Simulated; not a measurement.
# GdP (Fm-3m): relaxing the cell for a phonon run

Aim: bring GdP (Fm-3m) to small forces and stress, as phonons need.

Method: DFT PBEsol+U, scalar-relativistic, plane waves, PAW.

## 1. The structure

The structure is cubic, space group Fm-3m (No. 225). Conventional cell: a = 5.740 Å, b = 5.740 Å, c = 5.740 Å, α = 90.00°, β = 90.00°, γ = 90.00°. Nearest to Gd lie 6 P at 2.87 Å. P has 6 Gd at 2.87 Å nearest. Farther neighbours are not listed.

Coordinates:

```cif
data_structure
_symmetry_space_group_name_H-M 'Fm-3m'
_symmetry_Int_Tables_number 225
_cell_length_a 5.7399
_cell_length_b 5.7399
_cell_length_c 5.7399
_cell_angle_alpha 90.000
_cell_angle_beta 90.000
_cell_angle_gamma 90.000
_cell_volume 189.11
loop_
_atom_site_label
_atom_site_type_symbol
_atom_site_symmetry_multiplicity
_atom_site_Wyckoff_symbol
_atom_site_fract_x
_atom_site_fract_y
_atom_site_fract_z
_atom_site_occupancy
Gd1 Gd 4 a 0.00000 0.00000 0.00000 1
P1 P 4 b 0.50000 0.00000 0.00000 1
```

## 2. A magnetic order at the starting cell, 2 atoms

Phonons depend on the magnetic state, so simple orders are compared first, at the starting cell. This run starts ferromagnetic.

The input, input.yaml:

```yaml
crystal:
  lattice:
    - [0.0, 2.8699375197, 2.8699375197]
    - [2.8699375197, 0.0, 2.8699375197]
    - [2.8699375197, 2.8699375197, 0.0]
  atoms:
    - { symbol: Gd, position: [0.0, 0.0, 0.0], spin: 7.0 }
    - { symbol: P, position: [0.5, 0.5, 0.5] }
kpoints:
  mp_grid: { grid: [8, 8, 8] }
hamiltonian:
  xc: pbesol
  hubbard: { sites: [{ species: Gd, l: f, u_eff: 6.0 }] }
scf:
  occupations: { method: gaussian, width: 0.05 }
  max_iter: 100
output:
  forces: true
  stress: true
  eigenvalues: true
  populations: true
magnetization:
  spin_polarized: true
```

Launch:

```console
> dft run input.yaml --threads 8 --pin off --max-ram 14336MiB --backend cpu --events-out ev --progress --plain --runs-dir out
```

Numbers of over 12 decimals in the logs are rounded to 6 here.

What it wrote:

```text
Gd: projections on atomic orbitals take those of the free atom [Kr 4d10] 4f7 5s2 5p6 5d1 6s2, of charge +0.00 (hamiltonian.pseudopotentials.projection_atoms); the dataset's partial waves leave at most 2.5e-4 of an orbital's norm unspanned inside its sphere
[...]
k-point 28 ↓: bands = [... 8 lower, 13.6784, 13.6784, 14.5912, 14.5928, 14.5928, 14.6645, 14.6767, 15.1073, ... 3 higher]
Occupation matrices written to <dir>
--- Löwdin populations: 2 sites ---
  site symbol       q [e]    m [muB]
     0     Gd     17.5958     7.1311
     1      P      5.3643    -0.1493
  spilling = 0.001734 (of n_electrons = 23.000000)
[key lines of the parts left out:]
SCF converged after 10 iterations
Magnetization: 6.9837 μB (14.9918 up, 8.0082 down)
Free energy (F): -9971.088751 eV
Fermi energy:    10.818915 eV
P = ⅓ Tr σ = -3.2147 GPa (-32.147 kbar)
```

It took 2.1 s on 8 threads of AMD EPYC 7R43, shared host; peak memory 0.49 GiB.

This step gave:

```
magnetization          : 6.984 μB
absolute magnetization : 7.212 μB
site moments           : 7.005, -0.1053 μB
pressure               : -3.215 GPa
volume per atom        : 23.64 Å³
gap on the k-mesh      : 0 eV
```

The cell carries a net spin moment of 6.98 μB and an absolute one of 7.21 μB.

## 3. A magnetic order at the starting cell, 4 atoms

Phonons depend on the magnetic state, so simple orders are compared first, at the starting cell. This run starts antiferromagnetic, q = (0.5, 0.5, 0.5).

System of this step: GdP (Fm-3m). Symmetry: Fm-3m, No. 225, cubic system. Conventional cell: a = 5.740 Å, b = 5.740 Å, c = 5.740 Å, α = 90.00°, β = 90.00°, γ = 90.00°. Nearest to Gd lie 6 P at 2.87 Å. Nearest to P lie 6 Gd at 2.87 Å. Farther neighbours are not listed.

input.yaml, the sections that differ from step 2:

```yaml
crystal:
  lattice:
    - [2.8699375197, 0.0, -2.8699375197]
    - [2.8699375197, -2.8699375197, 0.0]
    - [-2.8699375197, -2.8699375197, -5.7398750394]
  atoms:
    - { symbol: Gd, position: [0.0, 0.5, 0.5], spin: -7.0 }
    - { symbol: Gd, position: [0.0, 0.0, 0.0], spin: 7.0 }
    - { symbol: P, position: [0.5, 0.25, 0.75] }
    - { symbol: P, position: [0.5, 0.75, 0.25] }
kpoints:
  mp_grid: { grid: [9, 9, 9] }
# hamiltonian, scf, output, magnetization: as in step 2
```

What it wrote:

```text
[...]
Crystal: 4 atoms, lattice volume = 94.553 Å³
Basis set: ecut = 420 eV, 1853 PW (Γ), exchange–correlation on 60×60×96 points (8 copies of the dense FFT grid, shifted against one another)
Bands: 36, of which v1, the nominal top of the filled ones, is band 23 counted from 1 (22 counted from 0)
Symmetry: 12 space group operations
[...]
k-point 84 ↓: bands = [... 19 lower, 8.8078, 8.9050, 9.1876, 9.2420, 13.1850, 13.3982, 14.0177, 14.3311, ... 9 higher]
Occupation matrices written to <dir>
--- Löwdin populations: 4 sites ---
  site symbol       q [e]    m [muB]
     0     Gd     17.5977    -7.1559
     1     Gd     17.5977     7.1559
     2      P      5.3617     0.0000
     3      P      5.3617     0.0000
  spilling = 0.001763 (of n_electrons = 46.000000)
[key lines of the parts left out:]
SCF converged after 9 iterations
Magnetization: 0.0000 μB (23.0000 up, 23.0000 down)
Free energy (F): -19942.185090 eV
Fermi energy:    10.838548 eV
P = ⅓ Tr σ = -3.2370 GPa (-32.370 kbar)
```

Elapsed: 6.9 s, on 8 threads; peak memory 1 GiB.

Numbers from this step:

| Item | Value |
| --- | --- |
| absolute magnetization | 14.39 μB |
| site moments | -7.026, 7.026, 5.97e-16, -3.75e-16 μB |
| pressure | -3.237 GPa |

The cell carries a net spin moment of 0.00 μB and an absolute one of 14.39 μB, so the moments cancel.

## 4. A magnetic order at the starting cell, 4 atoms (run 2)

Phonons depend on the magnetic state, so simple orders are compared first, at the starting cell. This run starts antiferromagnetic, q = (0.5, 0.5, 0).

input.yaml, the sections that differ from step 3:

```yaml
crystal:
  lattice:
    - [2.8699375197, -2.8699375197, 0.0]
    - [-2.8699375197, -2.8699375197, 0.0]
    - [0.0, 0.0, -5.7398750394]
  atoms:
    - { symbol: Gd, position: [0.5, 0.5, 0.5], spin: -7.0 }
    - { symbol: Gd, position: [0.0, 0.0, 0.0], spin: 7.0 }
    - { symbol: P, position: [0.5, 0.5, 0.0] }
    - { symbol: P, position: [0.0, 0.0, 0.5] }
kpoints:
  mp_grid: { grid: [8, 8, 6] }
# hamiltonian, scf, output, magnetization: as in step 3
```

What it wrote:

```text
[...]
Crystal: 4 atoms, lattice volume = 94.553 Å³
Basis set: ecut = 420 eV, 1875 PW (Γ), exchange–correlation on 60×60×80 points (8 copies of the dense FFT grid, shifted against one another)
Bands: 36, of which v1, the nominal top of the filled ones, is band 23 counted from 1 (22 counted from 0)
Symmetry: 16 space group operations
[...]
k-point 59 ↓: bands = [... 19 lower, 8.8429, 8.8429, 8.9469, 8.9469, 13.3423, 13.3423, 14.1447, 14.1447, ... 9 higher]
Occupation matrices written to <dir>
--- Löwdin populations: 4 sites ---
  site symbol       q [e]    m [muB]
     0     Gd     17.5987    -7.1409
     1     Gd     17.5987     7.1409
     2      P      5.3612    -0.0554
     3      P      5.3612     0.0554
  spilling = 0.001743 (of n_electrons = 46.000000)
[key lines of the parts left out:]
SCF converged after 9 iterations
Magnetization: 0.0000 μB (23.0000 up, 23.0000 down)
Free energy (F): -19942.184375 eV
Fermi energy:    10.842942 eV
P = ⅓ Tr σ = -3.2634 GPa (-32.634 kbar)
```

Elapsed: 5.5 s, on 8 threads; peak memory 0.89 GiB.

The cell carries a net spin moment of 0.00 μB and an absolute one of 14.34 μB, so the moments cancel.

## 5. The orders compared

An antiferromagnetic start is carried into the relaxation if it ends more than 3 meV per atom below the ferromagnetic start.

This step gave:

```
start carried on : ferromagnetic
```

Orders, by row:

```tsv
starting order	atoms	energy from the first start (meV/atom)	largest moment (μB)	gap on mesh (eV)	net moment of the cell (μB)	order kept
ferromagnetic	2	0	7.01	0	6.98	yes
antiferromagnetic, q = (0.5, 0.5, 0.5)	4	-1.9	7.03	0	0	yes
antiferromagnetic, q = (0.5, 0.5, 0)	4	-1.8	7.01	0	0	yes
```

The start carried on is the ferromagnetic one.

## 6. A coarse first look

A quick single point on a coarse mesh tells whether the cell has a gap and how far it is from rest, which sets the k mesh and smearing that follow.

System of this step: GdP (Fm-3m). The structure is cubic, space group Fm-3m (No. 225). The conventional cell has a = 5.740 Å, b = 5.740 Å, c = 5.740 Å, α = 90.00°, β = 90.00°, γ = 90.00°. Nearest to Gd lie 6 P at 2.87 Å. Nearest to P lie 6 Gd at 2.87 Å. Farther neighbours are not listed.

input.yaml, the sections that differ from step 4:

```yaml
crystal:
  lattice:
    - [0.0, 2.8699375197, 2.8699375197]
    - [2.8699375197, 0.0, 2.8699375197]
    - [2.8699375197, 2.8699375197, 0.0]
  atoms:
    - { symbol: Gd, position: [0.0, 0.0, 0.0], spin: 7.0 }
    - { symbol: P, position: [0.5, 0.5, 0.5] }
kpoints:
  mp_grid: { grid: [6, 6, 6] }
scf:
  occupations: { method: gaussian, width: 0.1 }
  lower_state_search: "off"
# hamiltonian, output, magnetization: as in step 4
```

What it wrote:

```text
[...]
Crystal: 2 atoms, lattice volume = 47.277 Å³
Basis set: ecut = 420 eV, 941 PW (Γ), exchange–correlation on 60×60×60 points (8 copies of the dense FFT grid, shifted against one another)
Bands: 19, of which v1, the nominal top of the filled ones, is band 12 counted from 1 (11 counted from 0)
Symmetry: 48 space group operations
[...]
k-point 15 ↓: bands = [... 8 lower, 12.5391, 14.3627, 14.5844, 14.5927, 14.6052, 14.6765, 14.6799, 14.9233, ... 3 higher]
Occupation matrices written to <dir>
--- Löwdin populations: 2 sites ---
  site symbol       q [e]    m [muB]
     0     Gd     17.5955     7.1518
     1      P      5.3646    -0.1460
  spilling = 0.001733 (of n_electrons = 23.000000)
[key lines of the parts left out:]
SCF converged after 13 iterations
Magnetization: 7.0084 μB (15.0042 up, 7.9958 down)
Free energy (F): -9971.083529 eV
Fermi energy:    10.684879 eV
P = ⅓ Tr σ = -3.1849 GPa (-31.849 kbar)
```

Wall time 1.3 s (8 threads); peak memory 0.43 GiB.

This step gave:

- magnetization: 7.008 μB
- absolute magnetization: 7.226 μB
- site moments: 7.011, -0.1020 μB
- pressure: -3.185 GPa

The coarse mesh shows no gap and a pressure of -3.2 GPa.

[end of part 1 of 2]

[Logs are printed without paths, hosts, clocks, repeated set-up lines and the standing remarks that a program may print on its own settings, such as how far it seeks lower states.]

[Hosts, paths, dates, database ids (printed as entryN), source tags and the programs' standing remarks are cut or masked in the printed files.]
